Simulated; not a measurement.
**EuZn2P2: easy axis and its convergence**

Wanted: the anisotropy energy of EuZn2P2 on more than one mesh.

Method: PBEsol with U = 6 eV on Eu f; plane-wave spin-polarised DFT, collinear, default PAW files, self-consistent single point.

Most raw output is cut from this account.

## 1. Starting point

The structure is trigonal, space group P-3m1 (No. 164). The conventional cell has a = 4.064 Å, b = 4.064 Å, c = 6.911 Å, α = 90.00°, β = 90.00°, γ = 120.00°. Nearest to Eu lie 6 P at 3.00 Å. Nearest to Zn lie 4 P at 2.44 to 2.51 Å. Nearest to P lie 4 Zn at 2.44 to 2.51 Å and 3 Eu at 3.00 Å. Farther neighbours are not listed.

Structure file:

```cif
data_structure
_symmetry_space_group_name_H-M 'P 1'
_symmetry_Int_Tables_number 1
_cell_length_a 4.0642
_cell_length_b 4.0642
_cell_length_c 6.9107
_cell_angle_alpha 90.000
_cell_angle_beta 90.000
_cell_angle_gamma 120.000
_cell_volume 98.86
loop_
_atom_site_label
_atom_site_type_symbol
_atom_site_fract_x
_atom_site_fract_y
_atom_site_fract_z
_atom_site_occupancy
Eu1 Eu 0.00000 0.00000 0.00000 1
Zn2 Zn 0.66667 0.33333 0.36594 1
Zn3 Zn 0.33333 0.66667 0.63406 1
P4 P 0.66667 0.33333 0.72977 1
P5 P 0.33333 0.66667 0.27023 1
```

## 2. The magnetic state

The anisotropy is taken about the ferromagnetic state from the start «ferro +», the lowest with moments of 1 typed order that finished (1 did not); other orders were not tried. Wavevectors q are in fractions of the reciprocal vectors of the smallest cell of the crystal, not of the conventional one.

input.yaml

```yaml
crystal:
  lattice:
    - [4.0641881185, 0.0, 0.0]
    - [-2.0320940593, 3.5196901564, 0.0]
    - [0.0, 0.0, 6.91072704]
  atoms:
    - { symbol: Eu, position: [0.0, 0.0, 0.0], spin: 7.0 }
    - { symbol: Zn, position: [0.66666667, 0.33333333, 0.36594143] }
    - { symbol: Zn, position: [0.33333333, 0.66666667, 0.63405857] }
    - { symbol: P, position: [0.66666667, 0.33333333, 0.72976618] }
    - { symbol: P, position: [0.33333333, 0.66666667, 0.27023382] }
magnetization:
  spin_polarized: true
kpoints:
  mp_grid: { grid: [12, 12, 8] }
hamiltonian:
  xc: pbesol
  hubbard: { sites: [{ species: Eu, l: f, u_eff: 6.0 }] }
scf:
  occupations: { method: fermi_dirac, width: 0.1 }
checkpoint:
  write: ground.run
  compress: false
  write_wavefunctions: false
  write_every: 100000
```

Run with:

```
$ dft run input.yaml --threads 4 --pin off --max-ram 8192MiB --backend cpu --events-out ev --progress --plain --runs-dir out
```

Run time: 49 s. Hardware: 4 threads of Arm Neoverse V1, shared host; peak memory 1.1 GiB.

Site moment by atom:

| atom | site moment (μB) |
| --- | --- |
| Eu1 | 6.85 |
| Zn2 | 0.00 |
| Zn3 | 0.00 |
| P4 | -0.03 |
| P5 | -0.03 |

## 3. Anisotropy on a 10×10×6 mesh

Without spin–orbit coupling the computed energy does not depend on the moments' direction. This run adds it in second variation and turns the moments along several directions.

Edit input.yaml of step 2 so:

```diff
@@ -6,3 +6,3 @@
   atoms:
-    - { symbol: Eu, position: [0.0, 0.0, 0.0], spin: 7.0 }
+    - { symbol: Eu, position: [0.0, 0.0, 0.0], spin: 6.9 }
     - { symbol: Zn, position: [0.66666667, 0.33333333, 0.36594143] }
@@ -20,6 +20,9 @@
   occupations: { method: fermi_dirac, width: 0.1 }
+  lower_state_search: "off"
+output:
+  eigenstates:
+    nscf_kmesh: { grid: [10, 10, 6] }
+    top_band: c78
+    magnetocrystalline_anisotropy: {}
 checkpoint:
-  write: ground.run
-  compress: false
-  write_wavefunctions: false
-  write_every: 100000
+  read: ground.run
```

The job ended after 91 s (4 threads; peak memory 1.3 GiB).

Numbers from this step:

- free energy: -16709.7331 eV
- gap by band count: 0.1386 eV
- magnetization: 7.000 μB
- symmetry operations: 12
- final state: ferromagnetic
- electrons in the Hubbard shells: 6.973 electrons
- kernel scale: 1.009
- Goldstone residual: 0.01000
- uniaxial constants K1, K2: -0.06968, -0.003755 meV
- K1, K2 by tetrahedra: -0.06399, -0.005453 meV

Force theorem, second variation; meV a cell from the first direction. Anisotropy, by row:

| x | y | z | energy (meV) | energy tetrahedra (meV) | beyond first order (meV) | spread (meV) | spread tetrahedra (meV) | on atom Eu1 (meV) | on atom Zn2 (meV) | on atom Zn3 (meV) | on atom P4 (meV) | on atom P5 (meV) |
| --- | --- | --- | --- | --- | --- | --- | --- | --- | --- | --- | --- | --- |
| 0 | 0 | 1 | 0 | 0 | 0.1033 | 0 | 0 | 0 | 0 | 0 | 0 | 0 |
| 1 | 0 | 0 | -0.07344 | -0.06945 | 0.1026 | 0.05218 | 0.06212 | -0.05284 | -0.005408 | -0.005408 | -0.003049 | -0.003049 |
| 0.866 | 0.5 | 0 | -0.07343 | -0.06944 | 0.1026 | 0.05243 | 0.06217 | -0.05282 | -0.005408 | -0.005408 | -0.00305 | -0.00305 |
| 0.7071 | 0 | 0.7071 | -0.03578 | -0.03336 | 0.1026 | 0.04245 | 0.0481 | -0.02532 | -0.002637 | -0.002637 | -0.001436 | -0.001436 |
| 0.6124 | 0.3535 | 0.7071 | -0.03608 | -0.03382 | 0.1027 | 0.0383 | 0.04391 | -0.02557 | -0.002663 | -0.002663 | -0.001502 | -0.001502 |

Energies count from the first direction. The columns «spread» are the scatter between sub-meshes. A cell here is the cell of the run, with 5 atoms. «Beyond first order» is the run's estimate of what its approximation leaves out. The last columns give the parts found on single atoms, which need not add up to the whole.

The directions spread over 0.0734 meV a cell, the easiest of those tried, (1.00, 0.00, 0.00), lying 90° from the conventional c axis. The largest of the run's measures of uncertainty (scatter between sub-meshes where computed, gap between the sums, terms beyond first order) is 0.103 meV.

## 4. Anisotropy on a 18×18×10 mesh

Differences of this size are sensitive to the sampling, so the pass is repeated on another mesh.

Edit input.yaml of step 3 so:

```diff
@@ -23,3 +23,3 @@
   eigenstates:
-    nscf_kmesh: { grid: [10, 10, 6] }
+    nscf_kmesh: { grid: [18, 18, 10] }
     top_band: c78
```

It took 3.8 min on 4 threads; peak memory 3.6 GiB.

This step gave:

| Quantity | Value |
| --- | --- |
| free energy | -16709.7331 eV |
| gap by band count | 0.1386 eV |
| magnetization | 7.000 μB |
| symmetry operations | 12 |
| final state | ferromagnetic |
| electrons in the Hubbard shells | 6.973 electrons |
| kernel scale | 1.009 |
| Goldstone residual | 0.01011 |
| uniaxial constants K1, K2 | -0.06947, -0.003902 meV |
| K1, K2 by tetrahedra | -0.06635, -0.005352 meV |

Force theorem, second variation; meV a cell from the first direction. Anisotropy, by row:

| x | y | z | energy (meV) | energy tetrahedra (meV) | beyond first order (meV) | spread (meV) | spread tetrahedra (meV) | on atom Eu1 (meV) | on atom Zn2 (meV) | on atom Zn3 (meV) | on atom P4 (meV) | on atom P5 (meV) |
| --- | --- | --- | --- | --- | --- | --- | --- | --- | --- | --- | --- | --- |
| 0 | 0 | 1 | 0 | 0 | 0.1033 | 0 | 0 | 0 | 0 | 0 | 0 | 0 |
| 1 | 0 | 0 | -0.07337 | -0.07171 | 0.1026 | 0.008811 | 0.01075 | -0.05318 | -0.00549 | -0.00549 | -0.00275 | -0.00275 |
| 0.866 | 0.5 | 0 | -0.07336 | -0.07169 | 0.1026 | 0.008944 | 0.01077 | -0.05316 | -0.00549 | -0.00549 | -0.002751 | -0.002751 |
| 0.7071 | 0 | 0.7071 | -0.03571 | -0.03451 | 0.1026 | 0.006278 | 0.007806 | -0.02542 | -0.002678 | -0.002678 | -0.001292 | -0.001292 |
| 0.6124 | 0.3535 | 0.7071 | -0.03599 | -0.03497 | 0.1026 | 0.003854 | 0.006063 | -0.02566 | -0.002704 | -0.002704 | -0.001355 | -0.001355 |

The directions spread over 0.0734 meV a cell, the easiest of those tried, (1.00, 0.00, 0.00), lying 90° from the conventional c axis. The largest of the run's measures of uncertainty (scatter between sub-meshes where computed, gap between the sums, terms beyond first order) is 0.103 meV.

## 5. Convergence

| mesh | range of energies (meV a cell) | easiest, from c (°) | time |
| --- | --- | --- | --- |
| 10×10×6 | 0.0734 | 90 | 91 s |
| 18×18×10 | 0.0734 | 90 | 3.8 min |

## 6. Summary of results

```json
{
  "spread of the directions' energies": "0.0734 meV a cell",
  "largest measure of uncertainty": "0.103 meV"
}
```

In words: The easy direction is not determined: the directions spread over 0.0734 meV a cell, while its error estimate, its scatter between sub-meshes or the gap between its two sums reaches 0.103 meV. Between the last two meshes the direction of the smeared sum stays and the size goes from 0.0734 to 0.0734 meV.

What this leaves open: The dipole–dipole energy is not included. The cell is a computed entry of a database, at its computed volume; whether it is the phase that this substance takes at low temperature was not checked, so the results belong to this structure alone. The 4f shell is half filled, so it carries no orbital moment to first order.

[Logs and program files are shortened in this print: banners, set-up blocks, solver, clock and traceback lines can be left out without a mark of their own.]

[Logs are printed without paths, hosts, clocks, repeated set-up lines and the standing remarks that a program may print on its own settings, such as how far it seeks lower states.]

[Hosts, paths, dates, database ids (printed as entryN), source tags and the programs' standing remarks are cut or masked in the printed files.]

[Where a cell is said to come from a database of computed structures, the database is the Materials Project.]
